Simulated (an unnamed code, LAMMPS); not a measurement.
**Charge trapping in glassy 77SiO2-6B2O3-8CaO-8MgO (mol %) (142 atoms)**

Does an extra electron or hole in glassy 77SiO2-6B2O3-8CaO-8MgO (mol %) (142 atoms) stay spread out, or do the atoms trap it?

Method: Kohn-Sham DFT, PBE, PAW (set soft_2), plane waves, in the unnamed code.

## 1. Starting point

The cell holds 142 atoms: 37 Si, 6 B, 4 Ca, 4 Mg and 91 O. Its edges and angles: a = 12.440 Å, b = 12.440 Å, c = 12.440 Å, α = 90.0°, β = 90.0°, γ = 90.0°. 142 atoms (37 Si, 6 B, 4 Ca, 4 Mg, 91 O) placed at random at 2.31 g/cm³, melted at 3000 K for 20 ps at fixed volume with the Buckingham and Coulomb pair potential of Guillot and Sator (Geochim. Cosmochim. Acta 71, 1249 (2007)) with the boron terms of Wang et al. (J. Non-Cryst. Solids 498, 294 (2018)). Quenched from 3000 K to 300 K at 300 K/ps and fixed volume, held 10 ps at zero pressure.

What the set-up can't give: The quench rate of 300 K/ps far exceeds what a furnace or splat quench reaches, so expect more defects and frozen-in strain than in a real sample. The starting topology of bonds comes from the classical model, and needn't be the one that DFT or experiment would give. Only the Γ point is sampled, in a cell whose shortest periodic width is 12 Å.

## 2. Single point at the start

A single point comes first, to see the forces before anything moves.

Contents of input.yaml:

```yaml
crystal:
  lattice:
    - [12.44024, 0.0, 0.0]
    - [0.0, 12.44024, 0.0]
    - [0.0, 0.0, 12.44024]
  atoms:
    - { symbol: Si, position: [0.35076, 0.74097, 0.73227] }
    - { symbol: Si, position: [0.21842, 0.97044, 0.35498] }
    - { symbol: Si, position: [0.27518, 0.69808, 0.16207] }
    - { symbol: Si, position: [0.37737, 0.35451, 0.9104] }
    - { symbol: Si, position: [0.99225, 0.9826, 0.02883] }
    - { symbol: Si, position: [0.76649, 0.6203, 0.88943] }
    - { symbol: Si, position: [0.3061, 0.0911, 0.7696] }
    - { symbol: Si, position: [0.71333, 0.23326, 0.86747] }
    - { symbol: Si, position: [0.55458, 0.89295, 0.73838] }
    - { symbol: Si, position: [0.1753, 0.88597, 0.81701] }
    - { symbol: Si, position: [0.07628, 0.58764, 0.20744] }
    - { symbol: Si, position: [0.6845, 0.02465, 0.59909] }
    - { symbol: Si, position: [0.74445, 0.32686, 0.29133] }
    - { symbol: Si, position: [0.95793, 0.8176, 0.84782] }
    - { symbol: Si, position: [0.45678, 0.94026, 0.03955] }
    - { symbol: Si, position: [0.0445, 0.79317, 0.36826] }
    - { symbol: Si, position: [0.30552, 0.60322, 0.93255] }
    - { symbol: Si, position: [0.81726, 0.5795, 0.64158] }
    - { symbol: Si, position: [0.05563, 0.46439, 0.62296] }
    - { symbol: Si, position: [0.393, 0.36945, 0.65827] }
    - { symbol: Si, position: [0.69828, 0.73443, 0.21688] }
    - { symbol: Si, position: [0.49196, 0.68088, 0.30635] }
    - { symbol: Si, position: [0.45011, 0.01828, 0.25483] }
    - { symbol: Si, position: [0.68823, 0.08637, 0.35134] }
    - { symbol: Si, position: [0.35619, 0.99544, 0.53828] }
    - { symbol: Si, position: [0.61006, 0.4357, 0.58162] }
    - { symbol: Si, position: [0.82407, 0.35231, 0.05705] }
    - { symbol: Si, position: [0.5716, 0.71491, 0.98776] }
    - { symbol: Si, position: [0.3842, 0.36102, 0.30808] }
    - { symbol: Si, position: [0.57983, 0.48117, 0.97011] }
    - { symbol: Si, position: [0.85982, 0.93008, 0.23496] }
    - { symbol: Si, position: [0.06402, 0.58734, 0.84207] }
    [... 104 atom lines left out ...]
    - { symbol: O, position: [0.97828, 0.0806, 0.9456] }
    - { symbol: O, position: [0.81797, 0.39671, 0.37274] }
    - { symbol: O, position: [0.07703, 0.34332, 0.6659] }
    - { symbol: O, position: [0.05105, 0.68824, 0.28518] }
    - { symbol: O, position: [0.76958, 0.9224, 0.60389] }
    - { symbol: O, position: [0.99629, 0.18752, 0.78823] }
kpoints:
  mp_grid: { grid: [1, 1, 1] }
hamiltonian:
  xc: pbe
scf:
  occupations: { method: fixed }
output:
  forces: true
```

On the command line:

```sh
> dft run input.yaml --threads 4 --pin off --max-ram 15872MiB --backend cpu --events-out ev --progress --plain --runs-dir out
```

Numbers of over 12 decimals in the logs are rounded to 6 here.

Log:

```text
[...]
Pseudopotentials: kind: paw
Pseudopotential: Si, paw, valence charge 4, recommended cutoff 420 eV (normal), Si.paw
Pseudopotential: B, paw, valence charge 3, recommended cutoff 420 eV (normal), B.paw
Pseudopotential: Ca, paw, valence charge 10, recommended cutoff 420 eV (normal), Ca.paw
Pseudopotential: Mg, paw, valence charge 10, recommended cutoff 420 eV (normal), Mg.paw
Pseudopotential: O, paw, valence charge 6, recommended cutoff 420 eV (normal), O.paw
[...]
Crystal: 142 atoms, lattice volume = 1925.246 Å³
Basis set: ecut = 420 eV, 37561 PW (Γ), exchange–correlation on 180×180×180 points (8 copies of the dense FFT grid, shifted against one another)
Bands: 538, of which v1, the nominal top of the filled ones, is band 396 counted from 1 (395 counted from 0)
Symmetry: 1 space group operations
Space group: P1 (ITA 1), of the structure as read, at distance tolerance 1.2e-4 Å
k-points: 1
[...]
Initial density: superposition of atomic densities (neutral atoms: chi_scale 0, normalization atom), corrected by the library's trained network
Initial wavefunctions: pseudopotential atomic-orbital guess
[...]
SCF iter   1: F=—  HF=-91201.057414 eV  |F-HF|=—  |Δ(HF+E_count)|=         —  Δρ=2.57e-3  dr2=2.28e-1  ethr=1.77e-3  ⟨swp⟩=8.0  Hψ=1890  notcnv=0  defer=139
preconditioner: auto → Resta (q_TF=auto, 2.353 Å⁻¹)  ε∞=3.0  [insulator: Δε(μ)=2.985 eV  Ē_g=16.236 eV  n_scr=436 (ndim 8)  ℏωp=23.2 eV  f_vac=0.180  ε∞_Penn≈3.0]
SCF iter   2: F=—  HF=-91201.033951 eV  |F-HF|=—  |Δ(HF+E_count)|=   2.35e-2  Δρ=1.41e-3  dr2=6.24e-2  ethr=2.88e-5  ⟨swp⟩=4.0  Hψ=927  notcnv=0  defer=140
SCF iter   3: F=—  HF=-91201.028755 eV  |F-HF|=—  |Δ(HF+E_count)|=   5.20e-3  Δρ=7.97e-4  dr2=2.07e-2  ethr=7.87e-6  ⟨swp⟩=5.0  Hψ=784  notcnv=0  defer=122
automatic band count: iteration 3 solves 520 bands in place of 538: the levels show a gap, and the empty bands left out lie too high to hold charge; the band table lists the bands solved (type scf.n_extra_bands for more)
SCF iter   4: F=—  HF=-91201.024362 eV  |F-HF|=—  |Δ(HF+E_count)|=   4.39e-3  Δρ=2.89e-4  dr2=2.13e-3  ethr=2.62e-6  ⟨swp⟩=4.0  Hψ=690  notcnv=0  defer=122
SCF iter   5: F=—  HF=-91201.024141 eV  |F-HF|=—  |Δ(HF+E_count)|=   2.21e-4  Δρ=1.75e-4  dr2=5.95e-4  ethr=2.69e-7  ⟨swp⟩=3.0  Hψ=807  notcnv=0  defer=122
[...]
SCF iter   9: F=—  HF=-91201.028915 eV  |F-HF|=—  |Δ(HF+E_count)|=   1.56e-7  Δρ=3.76e-6  dr2=3.00e-7  ethr=3.61e-10  ⟨swp⟩=2.0  Hψ=775  notcnv=0  defer=122
SCF iter  10: F=-91201.028915 eV  HF=-91201.028915 eV  |F-HF|=6.57e-8  |Δ(HF+E_count)|=   5.33e-8  Δρ=2.45e-6  dr2=9.85e-8  ethr=1.26e-11  ⟨swp⟩=5.0  Hψ=1694  notcnv=0
SCF 1 converged in 10 iterations: F = -91201.028915 eV  dr2 = 9.85e-8
[...]
SCF converged after 10 iterations
Free energy (F): -91201.028915 eV
Harris-Foulkes:  -91201.028915 eV  (|F-HF|=6.57e-8)
Internal energy: -91201.028915 eV  (E = F + TS)
E sigma→0 (E₀):  -91201.028915 eV
Fermi energy:    4.067021 eV
--- Per-component energies (eV) ---
[...]
Σ components = -91201.028915   (vs F -91201.028915, Δ=0.00e0)
--- Forces (eV/Å), atoms counted from 1 ---
  atom   1  Si     0.39028295    -0.85704876    -0.71870013
  atom   2  Si     0.00516620     2.40266232    -0.06404971
  atom   3  Si     2.21555521    -0.25709880    -1.18467629
  atom   4  Si    -0.88557819     1.10393247     0.63801975
[...]
atom 142  O     -1.21141944    -1.18937100    -0.24399111
  max |Σ_I F_I| component: 4.39e-5 eV/Å
```

Wall time 31 s (4 threads of Arm Neoverse V1, shared host); peak memory 2.7 GiB.

The r.m.s. force at the start is 1.00 eV/Å.

## 3. Relaxation

The atoms are relaxed in the fixed cell, aiming at the force tolerance of the input.

Contents of input.yaml:

```yaml
crystal:
  lattice:
    - [12.44024, 0.0, 0.0]
    - [0.0, 12.44024, 0.0]
    - [0.0, 0.0, 12.44024]
  atoms:
    [... the 142 atom lines of step 2 ...]
kpoints:
  mp_grid: { grid: [1, 1, 1] }
hamiltonian:
  xc: pbe
scf:
  occupations: { method: fixed }
output:
  forces: true
relax:
  f_tol: 0.05
  max_steps: 120
```

Log:

```text
[...]
Crystal: 142 atoms, lattice volume = 1925.246 Å³
Basis set: ecut = 420 eV, 37561 PW (Γ), exchange–correlation on 180×180×180 points (8 copies of the dense FFT grid, shifted against one another)
Bands: 538, of which v1, the nominal top of the filled ones, is band 396 counted from 1 (395 counted from 0)
Symmetry: 1 space group operations
[...]
k-points: 1
[...]
SCF iter   1: F=—  HF=-91201.057411 eV  |F-HF|=—  |Δ(HF+E_count)|=         —  Δρ=2.57e-3  dr2=2.28e-1  ethr=1.77e-3  ⟨swp⟩=8.0  Hψ=1890  notcnv=0  defer=139
[...]
SCF iter   6: F=-91201.028898 eV  HF=-91201.028905 eV  |F-HF|=6.28e-6  |Δ(HF+E_count)|=   5.32e-5  Δρ=4.83e-5  dr2=5.26e-5  ethr=7.89e-9  ⟨swp⟩=3.0  Hψ=1987  notcnv=0
SCF 1 converged in 6 iterations: F = -91201.028898 eV  dr2 = 5.26e-5
[...]
relax step   1: F+E_penalty+E_count = -91201.02889829 eV  Δ(F+E_penalty+E_count) = +0.000e0 eV  max|allowed force component| = 4.068e0 eV/Å  Δτ_max = 0.0000 Å  (6 SCF iters, dr2 threshold 6.25e-5 eV, accepted)
[... from here on, the SCF cycles and remarks between the steps are left out ...]
relax step   2: F+E_penalty+E_count = -91205.93453131 eV  Δ(F+E_penalty+E_count) = -4.906e0 eV  max|allowed force component| = 2.269e0 eV/Å  Δτ_max = 0.1975 Å  (7 SCF iters, dr2 threshold 1.00e-4 eV, accepted)
relax step   3: F+E_penalty+E_count = -91209.36364960 eV  Δ(F+E_penalty+E_count) = -3.429e0 eV  max|allowed force component| = 1.064e0 eV/Å  Δτ_max = 0.1949 Å  (7 SCF iters, dr2 threshold 1.00e-4 eV, accepted)
relax step   4: F+E_penalty+E_count = -91210.38879882 eV  Δ(F+E_penalty+E_count) = -1.025e0 eV  max|allowed force component| = 5.771e-1 eV/Å  Δτ_max = 0.2000 Å  (7 SCF iters, dr2 threshold 1.00e-4 eV, accepted)
relax step   5: F+E_penalty+E_count = -91211.03623925 eV  Δ(F+E_penalty+E_count) = -6.474e-1 eV  max|allowed force component| = 4.696e-1 eV/Å  Δτ_max = 0.1780 Å  (7 SCF iters, dr2 threshold 7.32e-5 eV, accepted)
relax step   6: F+E_penalty+E_count = -91211.40175452 eV  Δ(F+E_penalty+E_count) = -3.655e-1 eV  max|allowed force component| = 3.693e-1 eV/Å  Δτ_max = 0.2000 Å  (7 SCF iters, dr2 threshold 6.49e-5 eV, accepted)
relax step   7: F+E_penalty+E_count = -91211.64706968 eV  Δ(F+E_penalty+E_count) = -2.453e-1 eV  max|allowed force component| = 2.913e-1 eV/Å  Δτ_max = 0.2000 Å  (7 SCF iters, dr2 threshold 8.43e-5 eV, accepted)
relax step   8: F+E_penalty+E_count = -91211.72601686 eV  Δ(F+E_penalty+E_count) = -7.895e-2 eV  max|allowed force component| = 4.749e-1 eV/Å  Δτ_max = 0.1925 Å  (7 SCF iters, dr2 threshold 5.24e-5 eV, accepted)
relax step   9: F+E_penalty+E_count = -91211.92011892 eV  Δ(F+E_penalty+E_count) = -1.941e-1 eV  max|allowed force component| = 2.112e-1 eV/Å  Δτ_max = 0.2000 Å  (6 SCF iters, dr2 threshold 1.00e-4 eV, accepted)
relax step  10: F+E_penalty+E_count = -91212.00120072 eV  Δ(F+E_penalty+E_count) = -8.108e-2 eV  max|allowed force component| = 2.360e-1 eV/Å  Δτ_max = 0.1306 Å  (7 SCF iters, dr2 threshold 8.81e-6 eV, accepted)
relax step  11: F+E_penalty+E_count = -91212.06251793 eV  Δ(F+E_penalty+E_count) = -6.132e-2 eV  max|allowed force component| = 5.644e-1 eV/Å  Δτ_max = 0.2000 Å  (7 SCF iters, dr2 threshold 1.10e-5 eV, accepted)
relax step  12: F+E_penalty+E_count = -91212.09629920 eV  Δ(F+E_penalty+E_count) = -3.378e-2 eV  max|allowed force component| = 2.973e-1 eV/Å  Δτ_max = 0.0750 Å  (5 SCF iters, dr2 threshold 1.00e-4 eV, accepted)
relax step  13: F+E_penalty+E_count = -91212.11358324 eV  Δ(F+E_penalty+E_count) = -1.728e-2 eV  max|allowed force component| = 1.589e-1 eV/Å  Δτ_max = 0.0452 Å  (6 SCF iters, dr2 threshold 2.45e-5 eV, accepted)
relax step  14: F+E_penalty+E_count = -91212.08759820 eV  Δ(F+E_penalty+E_count) = +2.599e-2 eV  max|allowed force component| = 3.682e-1 eV/Å  Δτ_max = 0.2000 Å  (7 SCF iters, dr2 threshold 7.00e-6 eV, rejected (line search))
relax step  15: F+E_penalty+E_count = -91212.12961262 eV  Δ(F+E_penalty+E_count) = -1.603e-2 eV  max|allowed force component| = 1.104e-1 eV/Å  Δτ_max = 0.0978 Å  (9 SCF iters, accepted)
relax step  16: F+E_penalty+E_count = -91212.13038390 eV  Δ(F+E_penalty+E_count) = -7.713e-4 eV  max|allowed force component| = 1.312e-1 eV/Å  Δτ_max = 0.1000 Å  (7 SCF iters, dr2 threshold 3.48e-6 eV, accepted)
relax step  17: F+E_penalty+E_count = -91212.13718838 eV  Δ(F+E_penalty+E_count) = -6.804e-3 eV  max|allowed force component| = 7.946e-2 eV/Å  Δτ_max = 0.0278 Å  (5 SCF iters, dr2 threshold 8.32e-6 eV, accepted)
relax step  18: F+E_penalty+E_count = -91212.13713422 eV  Δ(F+E_penalty+E_count) = +5.416e-5 eV  max|allowed force component| = 7.753e-2 eV/Å  Δτ_max = 0.0082 Å  (7 SCF iters, rejected (line search))
relax step  19: F+E_penalty+E_count = -91212.13718966 eV  Δ(F+E_penalty+E_count) = -1.287e-6 eV  max|allowed force component| = 7.932e-2 eV/Å  Δτ_max = 0.0000 Å  (7 SCF iters, accepted)
relax step  20: F+E_penalty+E_count = -91212.13705534 eV  Δ(F+E_penalty+E_count) = +1.343e-4 eV  max|allowed force component| = 7.709e-2 eV/Å  Δτ_max = 0.0093 Å  (7 SCF iters, rejected (line search))
relax step  21: F+E_penalty+E_count = -91212.13797899 eV  Δ(F+E_penalty+E_count) = -7.893e-4 eV  max|allowed force component| = 1.888e-2 eV/Å  Δτ_max = 0.0045 Å  (7 SCF iters, accepted)
SCF converged after 7 iterations
Free energy (F): -91212.137979 eV
[...]
Internal energy: -91212.137979 eV  (E = F + TS)
E sigma→0 (E₀):  -91212.137979 eV
Fermi energy:    3.114498 eV
[...]
Σ components = -91212.137979   (vs F -91212.137979, Δ=0.00e0)
--- Forces (eV/Å), atoms counted from 1 ---
  atom   1  Si     0.00127449    -0.00496916     0.00213838
  atom   2  Si    -0.00165271     0.00233914    -0.00510298
  atom   3  Si     0.00227937     0.00088412    -0.00098258
  atom   4  Si    -0.00376390     0.00177199     0.01167728
[...]
atom 142  O      0.00023698    -0.00124358    -0.00157204
  max |Σ_I F_I| component: 5.41e-5 eV/Å
--- Relaxed structure (21 steps of the walk, 18 accepted, 0 SCFs on fresh bases) ---
  F+E_penalty+E_count = -91212.13797899 eV   max|allowed force component| = 1.888e-2 eV/Å
  atoms:
    - { symbol: Si, position: [0.372834, 0.745719, 0.724783] }
    - { symbol: Si, position: [0.213109, 1.009565, 0.349825] }
    - { symbol: Si, position: [0.286871, 0.700262, 0.140948] }
    - { symbol: Si, position: [0.381147, 0.373244, 0.918323] }
[...]
- { symbol: O, position: [0.986318, 0.156458, 0.773726] }
```

The job ended after 8.3 min (4 threads; peak memory 2.7 GiB; 32 min of CPU time).

The relaxation converged after 21 steps, 11.1 eV below its start, with a largest force component of 0.019 eV/Å.

(Continued in part 2 of 4.)

[Logs are printed without paths, hosts, clocks, repeated set-up lines and the standing remarks that a program may print on its own settings, such as how far it seeks lower states.]

[Hosts, paths, dates, database ids (printed as entryN), source tags and the programs' standing remarks are cut or masked in the printed files.]
